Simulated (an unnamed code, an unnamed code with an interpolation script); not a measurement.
An input for the unnamed code (KRb2InF6 (Fm-3m)):

```yaml
crystal:
  lattice:
    - [0.0, 4.545515, 4.545515]
    - [4.545515, 0.0, 4.545515]
    - [4.545515, 4.545515, 0.0]
  atoms:
    - { symbol: K, position: [0.5, 0.5, 0.5] }
    - { symbol: Rb, position: [0.25, 0.25, 0.25] }
    - { symbol: Rb, position: [0.75, 0.75, 0.75] }
    - { symbol: In, position: [0.0, 0.0, 0.0] }
    - { symbol: F, position: [0.228, 0.228, 0.772] }
    - { symbol: F, position: [0.772, 0.772, 0.228] }
    - { symbol: F, position: [0.772, 0.228, 0.228] }
    - { symbol: F, position: [0.228, 0.772, 0.772] }
    - { symbol: F, position: [0.228, 0.772, 0.228] }
    - { symbol: F, position: [0.772, 0.228, 0.772] }
kpoints:
  mp_grid: { grid: [4, 4, 4] }
hamiltonian:
  xc: lda
  pseudopotentials: { kind: paw, paw: { folder: soft_1 }, xc_functional: pbe }
scf:
  occupations: { method: fixed }
  n_extra_bands: 99
output:
  wannier:
    kmesh: [4, 4, 4]
    projections:
      - { species: F, l: p, shell: 2 }
      - { species: In, l: s, shell: 5 }
      - { species: In, l: p, shell: 5 }
      - { species: K, l: s, shell: 4 }
      - { species: Rb, l: s, shell: 5 }
    minimise: true
    write_hr: true
    seedname: w
    conv_tol: 1.0e-06
    max_iter: 20000
    stability_check: false
    disentanglement:
      window: [-1.11, 31.95]
      frozen_window: [-1.11, 9.95]
      conv_tol: 1.0e-08
```

```sh
dft run input.yaml --threads 2 --pin off --max-ram 92160MiB --backend cuda --events-out ev --progress --plain --runs-dir out --devices 1 --max-vram 13GiB
```

Q: Estimate wall time and host memory on 1 × NVIDIA H100 80GB HBM3 (shared by 6 runs) with 2 threads of AMD EPYC 7R13 (Zen 3), shared host.

It took 19 s; on shared hardware allow 9.7 s to 39 s. Peak host memory was 1.2 GiB.

[Paths, hosts, dates, memory and timing lines, banners, echoed tables and standing remarks are left out of the program output.]

[Logs are printed without paths, hosts, clocks, repeated set-up lines and the standing remarks that a program may print on its own settings, such as how far it seeks lower states.]

[Runs of the session that timed out or met a known fault of the program may be left out.]

[Hosts, paths, dates, database ids (printed as entryN), source tags and the programs' standing remarks are cut or masked in the printed files.]
